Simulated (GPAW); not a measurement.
# KFeF3: what the settings do to the optical spectrum, part 2 of 2

How far do the settings move the optical read-outs of KFeF3?

GPAW 26.7.0; DFT, revPBE, plane-wave PAW (GPAW data sets), scalar-relativistic, RPA, optical limit.

So far. Step 2 (Ground state): There are states at the Fermi level within the smearing, so the occupations stay smeared and the carriers get a Drude term. Step 5 (Local-field cutoff, 130 eV): The centre of weight of the strongest loss peak stays at 1.16 eV, at about the same cost with the bands' step included (this step alone took 28 s, against 16 s).

### Step 7. Tetrahedron sum

Tetrahedron integration interpolates energies linearly between mesh points.

df.py

```python
from gpaw.response.df import DielectricFunction

df = DielectricFunction('full.gpw', frequencies={'type': 'nonlinear', 'domega0': 0.03, 'omega2': 8},
                        ecut=80,
                        eta=0.1,
                        nbands=44,
                        integrationmode='tetrahedron integration',
                        rate=0.05,
                        txt='df.txt')
for direction in ['x']:
    df.get_dielectric_function(xc='RPA', direction=direction, filename=f'df_{direction}.csv')
```

Command:

```sh
$ OMP_NUM_THREADS=1 python df.py
```

What it wrote:

```text
Using integrator: TetrahedronIntegrator
NonLinearFrequencyDescriptor(from 0.000 to 56.140 eV, 480 points)
Nonperiodic BCs:  [False False False]
Using integrator: TetrahedronIntegrator
NonLinearFrequencyDescriptor(from 0.000 to 56.140 eV, 480 points)
Nonperiodic BCs:  [False False False]
Using integrator: TetrahedronIntegrator

Calculating chi0 body with:
    Ground state adapter containing:
    Number of spins: 2
    Number of kpoints: 512
    Number of irreducible kpoints: 35
    Number of completely occupied states: 16
    Number of partially occupied states: 21

[...]
In total 48 allowed symmetries.

35 groups of equivalent kpoints. 93.1640625% reduction.

Calculating drude chi0 with:
    Number of frequency points:480
    Plasma frequency decay rate: 0.05 eV

    Ground state adapter containing:
    Number of spins: 2
    Number of kpoints: 512
    Number of irreducible kpoints: 35
    Number of completely occupied states: 16
    Number of partially occupied states: 21

Symmetries of q_c:
    Direct symmetries (Uq -> q): 48
    Indirect symmetries (TUq -> q): 0
In total 48 allowed symmetries.

35 groups of equivalent kpoints. 93.1640625% reduction.

Plasma frequency:
[[1.55+0.j 0.  -0.j 0.  +0.j]
 [0.  +0.j 1.55+0.j 0.  +0.j]
 [0.  +0.j 0.  +0.j 1.55+0.j]]
```

It took 25 s on 1 thread of Intel Xeon Platinum 8488C (Sapphire Rapids), shared host; peak memory 0.61 GiB.

Read-outs, printed or worked out from the files:

| Quantity | Value |
| --- | --- |
| centre of weight of the strongest loss peak in the window | 1.710 eV |

The tetrahedron sum gives smoother curves; where it departs from the point sum, at least one of the two isn't converged on this mesh.

The Im ε has structure finer than the step of the table below, so its rows give means over 1 eV, whole bins alone (the curve runs from 0.305 to 19.9 eV). Peaks (eV: height): base run 5.7: 1.28, 8.3: 1.90, 11.3: 1.77, 13.1: 1.30, 15.2: 1.37; tetrahedron sum 5.8: 1.17, 8.3: 1.84, 11.3: 1.85, 13.1: 1.23, 15.0: 1.37, 19.2: 0.982.

The runs together. The Im ε by photon energy; means over each step:

| photon energy (eV) | base run | tetrahedron sum |
| --- | --- | --- |
| 1 | 0.637 | 1.87 |
| 2 | 0.0644 | 0.161 |
| 3 | 0.0276 | 0.0542 |
| 4 | 0.0359 | 0.0445 |
| 5 | 0.249 | 0.251 |
| 6 | 0.871 | 0.848 |
| 7 | 0.875 | 0.856 |
| 8 | 1.20 | 1.17 |
| 9 | 1.07 | 1.12 |
| 10 | 0.977 | 1.01 |
| 11 | 1.49 | 1.51 |
| 12 | 1.23 | 1.23 |
| 13 | 1.08 | 1.09 |
| 14 | 0.954 | 0.962 |
| 15 | 1.28 | 1.27 |
| 16 | 0.925 | 0.955 |
| 17 | 0.799 | 0.789 |
| 18 | 0.826 | 0.824 |
| 19 | 0.924 | 0.917 |

The centre of weight of the strongest loss peak goes from 1.16 to 1.71 eV, at about the same cost with the bands' step included (this step alone took 25 s, against 16 s).

### Step 8. Fewer bands

Transitions reach only as high as the empty bands summed, and the bands left out also lower the static response.

Edit df.py of step 7 so:

```diff
@@ -5,4 +5,3 @@
                         eta=0.1,
-                        nbands=44,
-                        integrationmode='tetrahedron integration',
+                        nbands=27,
                         rate=0.05,
```

Command:

```sh
$ OMP_NUM_THREADS=1 python df.py
```

What it wrote:

```text
Using integrator: PointIntegrator
NonLinearFrequencyDescriptor(from 0.000 to 39.674 eV, 434 points)
Nonperiodic BCs:  [False False False]
Using integrator: PointIntegrator
NonLinearFrequencyDescriptor(from 0.000 to 39.674 eV, 434 points)
Nonperiodic BCs:  [False False False]
Using integrator: PointIntegrator

Calculating chi0 body with:
    Ground state adapter containing:
    Number of spins: 2
    Number of kpoints: 512
    Number of irreducible kpoints: 35
    Number of completely occupied states: 16
    Number of partially occupied states: 21

[...]
Integral kind: spectral function wings

Calculating drude chi0 with:
    Number of frequency points:434
    Plasma frequency decay rate: 0.05 eV

    Ground state adapter containing:
    Number of spins: 2
    Number of kpoints: 512
    Number of irreducible kpoints: 35
    Number of completely occupied states: 16
    Number of partially occupied states: 21

Symmetries of q_c:
    Direct symmetries (Uq -> q): 48
    Indirect symmetries (TUq -> q): 0
In total 48 allowed symmetries.

35 groups of equivalent kpoints. 93.1640625% reduction.

Integral kind: intraband
Plasma frequency:
[[1.51-0.j 0.  +0.j 0.  +0.j]
 [0.  +0.j 1.51-0.j 0.  +0.j]
 [0.  +0.j 0.  +0.j 1.51-0.j]]
```

Wall time 12 s (1 thread); peak memory 0.56 GiB.

This step gave:

```
centre of weight of the strongest loss peak in the window : 1.272 eV
```

The runs together. The Im ε by photon energy; read off at these points:

| photon energy (eV) | base run | fewer bands |
| --- | --- | --- |
| 0.50 | 2.75 | 2.75 |
| 1.00 | 0.376 | 0.376 |
| 1.50 | 0.118 | 0.117 |
| 2.00 | 0.0599 | 0.0588 |
| 2.50 | 0.0336 | 0.0328 |
| 3.00 | 0.0278 | 0.0267 |
| 3.50 | 0.0264 | 0.0252 |
| 4.00 | 0.0306 | 0.0294 |
| 4.50 | 0.0734 | 0.0713 |
| 5.00 | 0.290 | 0.283 |
| 5.50 | 0.512 | 0.505 |
| 5.71 | 1.27 | 1.26 |
| 6.00 | 0.838 | 0.836 |
| 6.50 | 0.724 | 0.725 |
| 7.00 | 0.895 | 0.899 |
| 7.50 | 0.972 | 0.986 |
| 8.00 | 0.932 | 0.932 |
| 8.33 | 1.90 | - |
| 8.50 | 1.39 | - |
| 9.00 | 1.05 | - |
| 9.50 | 0.795 | - |
| 10.00 | 0.928 | - |
| 10.50 | 1.26 | - |
| 11.00 | 1.43 | - |
| 11.33 | 1.77 | - |
| 11.50 | 1.63 | - |
| 12.00 | 1.07 | - |
| 12.50 | 0.970 | - |
| 13.00 | 1.26 | - |
| 13.08 | 1.30 | - |
| 13.50 | 0.964 | - |
| 14.00 | 0.941 | - |
| 14.50 | 1.08 | - |
| 15.00 | 1.31 | - |
| 15.25 | 1.37 | - |
| 15.50 | 1.27 | - |
| 16.00 | 0.827 | - |
| 16.50 | 0.734 | - |
| 17.00 | 0.774 | - |
| 17.50 | 0.842 | - |
| 18.00 | 0.841 | - |
| 18.50 | 0.848 | - |
| 19.00 | 0.977 | - |
| 19.50 | 0.997 | - |

The centre of weight of the strongest loss peak goes from 1.16 to 1.27 eV, at about the same cost with the bands' step included (this step alone took 12 s, against 16 s).

The most distinct maxima of the Im ε (base run) lie at 5.71, 8.33, 11.33, 13.08 and 15.25 eV, the highest at 8.33 eV. 

### Step 9. The ladder

Missteps, static runs and runs along another axis are left out of this table.

Times include the step that made the bands; memory is that of the last step alone.

Times are for 1 thread of Intel Xeon Platinum 8488C (Sapphire Rapids), shared host. The series side by side:

| no. | run | centre of weight of the strongest loss peak in the window (eV) | time | memory (GiB) |
| --- | --- | --- | --- | --- |
| 1 | dielectric function, RPA | 1.156 | 94 s | 0.59 |
| 2 | local-field cutoff, 130 eV | 1.158 | 1.8 min | 1.6 |
| 3 | tetrahedron sum | 1.710 | 1.7 min | 0.61 |
| 4 | fewer bands | 1.272 | 89 s | 0.56 |

### Step 10. Results

| Item | Value |
| --- | --- |
| centre of weight of the strongest loss peak in the window, first axis | 1.16 eV |

In words: The centre of weight of the loss peak, missteps apart, moves most in “tetrahedron sum” (+48 %) and “fewer bands” (+10 %). It changes by under 1 % in “local-field cutoff, 130 eV”. The carriers' damping of 0.05 eV is typed, not computed; it shapes the response at the lowest energies. The magnetic state comes from one start and need not be the lowest. In this version of GPAW the matrix elements of the optical limit are incomplete, which can lower ε − 1 by up to a tenth where first-row anions or d states rule, and shift it by more in d metals. GPAW's carrier term has the form −ωp²/(ω + i·rate)², which damps like twice the rate and fails at low energy, so the curves leave the lowest energies out. In the base run the sum runs over mesh points 0.19 Å⁻¹ apart with no interpolation, so peaks are partly noise of the mesh, and the Drude plasma energy, a sum over the Fermi surface, isn't converged.

[Machine, clock and banner lines and Python warnings are left out of the logs.]

[Logs are printed without paths, hosts, clocks, repeated set-up lines and the standing remarks that a program may print on its own settings, such as how far it seeks lower states.]

[Hosts, paths, dates, database ids (printed as entryN), source tags and the programs' standing remarks are cut or masked in the printed files.]
